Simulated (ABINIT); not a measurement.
# Sr2GaSbO6 (I4/m): G0W0 with and without spin-orbit coupling

Is the spin-orbit change of the gap of Sr2GaSbO6 (I4/m) the same in DFT and in GW?

Calculated with ABINIT 10.8.3; PBEsol and many-body steps on it, plane waves.

Report form: the programs' logs are mostly left out.

## Step 1: The structure

Symmetry: I4/m, No. 87, tetragonal system. The conventional cell has a = 5.595 Å, b = 5.595 Å, c = 8.106 Å, α = 90.00°, β = 90.00°, γ = 90.00°. Sr has 12 O at 2.61 to 3.07 Å nearest. Nearest to Ga lie 6 O at 2.00 to 2.04 Å. Nearest to Sb lie 6 O at 2.01 Å. Nearest to O lie 1 Ga at 2.00 Å and 1 Sb at 2.01 Å and 4 Sr at 2.61 to 3.07 Å. O has 1 Sb at 2.01 Å and 1 Ga at 2.04 Å and 4 Sr at 2.80 Å nearest. Farther neighbours and most contacts between anions are not listed.

The cell and positions are those that the Materials Project relaxed with its own functionals (PBE, PBE+U or r2SCAN), kept fixed. Spin-orbit coupling is left out unless a step names it.

## Step 2: Empty states on the mesh, 2×2×2 mesh, 122 bands

This step: ABINIT 10.8.3; DFT, PBEsol, plane waves, norm-conserving pseudopotentials.

The sums over transitions need many empty states on a uniform mesh; this step solves for them.

The input, run.abi:

```
acell 3*1.0 Angstrom
rprim 
  -2.797294000000 2.797294000000 4.052986000000
  2.797294000000 -2.797294000000 4.052986000000
  2.797294000000 2.797294000000 -4.052986000000
ntypat 4
znucl 38 31 51 8
natom 10
typat 1 1 2 3 4 4 4 4 4 4
xred 
  0.750000000000 0.250000000000 0.500000000000
  0.250000000000 0.750000000000 0.500000000000
  0.000000000000 0.000000000000 0.000000000000
  0.500000000000 0.500000000000 0.000000000000
  0.791948000000 0.708613000000 0.500561000000
  0.291387000000 0.791948000000 0.083333333333
  0.708613000000 0.208052000000 0.916666666667
  0.208052000000 0.291387000000 0.499439000000
  0.747908000000 0.747908000000 0.000000000000
  0.252092000000 0.252092000000 0.000000000000
pp_dirpath "pseudos"
pseudos "Sr.upf, Ga.upf, Sb.upf, O.upf"
ecut 45
ngkpt 2 2 2
nshiftk 1
shiftk 0 0 0
kptopt 1
chksymbreak 0
iscf -2
irdden 1
istwfk *1
nband 122
nbdbuf 10
tolwfr 1e-09
nstep 60
prtvol 0
indata_prefix "in"
outdata_prefix "out"
tmpdata_prefix "tmp"
```

On the command line:

```console
$ OMP_NUM_THREADS=4 mpirun -n 4 abinit run.abi > log
```

Wall time 58 s (4 MPI ranks of Arm Neoverse N1, shared host); peak memory 0.57 GiB; 7.9 min of CPU time.

This step gave:

* gap: 1.244 eV
* k of the valence top: 0, 0, 0
* k of the conduction bottom: 0, 0, 0
* least direct gap: 1.244 eV
* k points computed: 4
* lowest point of the top converged band, above the valence top: 30.00 eV

On this mesh the gap is 1.244 eV.

The density comes from a self-consistent run that is not shown.

## Step 3: Screening, 2×2×2 mesh, 112 bands, screening to 98 eV

The RPA dielectric matrix is built and inverted for each q.

This step: RPA screening on PBEsol, plane waves, norm-conserving pseudopotentials.

run.abi, as its differences from that of step 2:

```diff
@@ -28,10 +28,11 @@
 chksymbreak 0
-iscf -2
-irdden 1
 istwfk *1
-nband 122
-nbdbuf 10
-tolwfr 1e-09
-nstep 60
-prtvol 0
+occopt 1
+irdwfk 1
+optdriver 3
+nband 112
+ecuteps 3.6
+inclvkb 0
+awtr 1
+symchi 1
 indata_prefix "in"
```

On the command line:

```console
$ OMP_NUM_THREADS=1 mpirun -n 16 abinit run.abi > log
```

It took 34 s on 16 MPI ranks; peak memory 6.8 GiB.

This step gave:

- ε∞ with local fields, on this mesh, along the program's q direction: 9.567
- the same without local fields: 10.31
- plasma frequency: 32.97 eV
- plane waves in the screening matrix: 283

Local fields lower ε∞ by 7 %. On a Γ-centred mesh this coarse the value itself is usually too large, while a short band sum pulls it down.

## Step 4: Scalar-relativistic

The self-energy is evaluated for the states that the input lists, and the levels follow from it, in one-shot runs by the linearised quasiparticle equation.

This step: G0W0 on PBEsol, plane waves, norm-conserving pseudopotentials.

run.abi, as its differences from that of step 3:

```diff
@@ -31,8 +31,15 @@
 irdwfk 1
-optdriver 3
+optdriver 4
 nband 112
+gwcalctyp 0
+ecutsigx 45
+symsigma 1
+nkptgw 1
+kptgw 
+  0.0000000000 0.0000000000 0.0000000000
+bdgw 
+  49 52
 ecuteps 3.6
-inclvkb 0
-awtr 1
-symchi 1
+irdscr 1
+ppmodel 1
 indata_prefix "in"
```

Elapsed: 16 s, on 16 MPI ranks; peak memory 12 GiB; 4.1 min of CPU time.

Numbers from this step:

- G0W0 gap on the points computed: 2.616 eV
- starting gap on the mesh: 1.244 eV
- k of the valence top: 0, 0, 0
- k of the conduction bottom: 0, 0, 0
- Z at the valence top: 0.786
- Z at the conduction bottom: 0.822
- least direct G0W0 gap on the computed points: 2.616 eV

The gap on the mesh goes from 1.24 eV to 2.62 eV, a correction of +1.37 eV.

## Step 5: Empty states on the mesh, 2×2×2 mesh, 246 bands

This step: DFT, PBEsol with spin-orbit coupling, plane waves, norm-conserving pseudopotentials.

run.abi, as its differences from that of step 4:

```diff
@@ -23,2 +23,3 @@
 ecut 45
+nspinor 2
 ngkpt 2 2 2
@@ -28,18 +29,10 @@
 chksymbreak 0
+iscf -2
+irdden 1
 istwfk *1
-occopt 1
-irdwfk 1
-optdriver 4
-nband 112
-gwcalctyp 0
-ecutsigx 45
-symsigma 1
-nkptgw 1
-kptgw 
-  0.0000000000 0.0000000000 0.0000000000
-bdgw 
-  49 52
-ecuteps 3.6
-irdscr 1
-ppmodel 1
+nband 246
+nbdbuf 22
+tolwfr 1e-09
+nstep 60
+prtvol 0
 indata_prefix "in"
```

On the command line:

```console
$ OMP_NUM_THREADS=4 mpirun -n 4 abinit run.abi > log
```

It took 6.8 min on 4 MPI ranks; peak memory 0.9 GiB; 52 min of CPU time.

This step gave:

```
gap                                                           : 1.245 eV
k of the valence top                                          : 0, 0, 0
k of the conduction bottom                                    : 0, 0, 0
least direct gap                                              : 1.245 eV
k points computed                                             : 4
lowest point of the top converged band, above the valence top : 30.05 eV
```

On this mesh the gap is 1.245 eV.

The density comes from a self-consistent run that is not shown, made with spin-orbit coupling and fully relativistic files.

## Step 6: Screening, 2×2×2 mesh, 224 bands, screening to 98 eV

This step: RPA screening on PBEsol with spin-orbit coupling, plane waves, norm-conserving pseudopotentials.

run.abi, as its differences from that of step 5:

```diff
@@ -29,10 +29,11 @@
 chksymbreak 0
-iscf -2
-irdden 1
 istwfk *1
-nband 246
-nbdbuf 22
-tolwfr 1e-09
-nstep 60
-prtvol 0
+occopt 1
+irdwfk 1
+optdriver 3
+nband 224
+ecuteps 3.6
+inclvkb 0
+awtr 1
+symchi 1
 indata_prefix "in"
```

On the command line:

```console
$ OMP_NUM_THREADS=1 mpirun -n 16 abinit run.abi > log
```

It took 4.6 min on 16 MPI ranks; peak memory 23 GiB; 74 min of CPU time.

Numbers from this step:

- ε∞ with local fields, on this mesh, along the program's q direction: 9.546
- the same without local fields: 10.29
- plasma frequency: 32.97 eV
- plane waves in the screening matrix: 283

## Step 7: With spin-orbit coupling

This step: G0W0 on PBEsol with spin-orbit coupling, plane waves, norm-conserving pseudopotentials.

run.abi, as its differences from that of step 6:

```diff
@@ -32,8 +32,15 @@
 irdwfk 1
-optdriver 3
+optdriver 4
 nband 224
+gwcalctyp 0
+ecutsigx 45
+symsigma 0
+nkptgw 1
+kptgw 
+  0.0000000000 0.0000000000 0.0000000000
+bdgw 
+  97 104
 ecuteps 3.6
-inclvkb 0
-awtr 1
-symchi 1
+irdscr 1
+ppmodel 1
 indata_prefix "in"
```

It took 2.7 min on 16 MPI ranks; peak memory 38 GiB; 43 min of CPU time.

Numbers from this step:

| Item | Value |
| --- | --- |
| G0W0 gap on the points computed | 2.619 eV |
| starting gap on the mesh | 1.245 eV |
| k of the valence top | 0, 0, 0 |
| k of the conduction bottom | 0, 0, 0 |
| Z at the valence top | 0.786 |
| Z at the conduction bottom | 0.822 |
| least direct G0W0 gap on the computed points | 2.619 eV |

Against G0W0 in ABINIT (2×2×2 mesh, 112 bands, screening to 98 eV, Godby-Needs plasmon pole), the gap moves by +0.003 eV.

## Step 8: The runs together

Times are wall times on 16 MPI ranks of Arm Neoverse N1, shared host, good to a factor of about two. A run's time includes the screening step that it read.

```csv
run,mesh,bands,screening cutoff (eV),DFT gap (eV),gap on the mesh (eV),direct (eV),ε∞ used,time
scalar-relativistic,2×2×2,112,98,1.244,2.616,2.616,9.57,50 s
with spin-orbit coupling,2×2×2,224,98,1.245,2.619,2.619,9.55,7.3 min
```

## Step 9: Outcome

```
scalar-relativistic      : 2.616 eV
with spin-orbit coupling : 2.619 eV
known limits             : not at the basis limit; screening head approximate; no spin-orbit coupling in some runs; coarse k mesh
```

In words: With spin-orbit coupling: +0.003 eV against scalar-relativistic. Bands and cutoff are finite, so the gap is not at the basis limit. The miss can reach some tenths of an eV and take either sign; the mesh is an error of its own. In the G0W0 runs levels were corrected at 1 k point alone, so a gap called «on the mesh» is the least over those, and an edge elsewhere would be missed. The 2×2×2 mesh is coarse for this cell, which bears on the long-range parts of exchange and screening. The long-wavelength limit of the screening leaves out the non-local commutator, which shifts ε∞.

[Paths, hosts, dates, memory and timing lines, banners, echoed tables and standing remarks are left out of the program output.]

[Logs are printed without paths, hosts, clocks, repeated set-up lines and the standing remarks that a program may print on its own settings, such as how far it seeks lower states.]

[Runs of the session that timed out or met a known fault of the program may be left out.]

[Hosts, paths, dates, database ids (printed as entryN), source tags and the programs' standing remarks are cut or masked in the printed files.]

[G0W0 gaps are taken among the corrected bands and points alone; a level outside them can change the order at an edge.]

[Where the unnamed code stands beside ABINIT at settings called matched, ABINIT's density can come from a denser mesh and the files from another edition; pairs whose starting gaps differed by over 0.03 eV were left out, so agreement reads better than it is.]
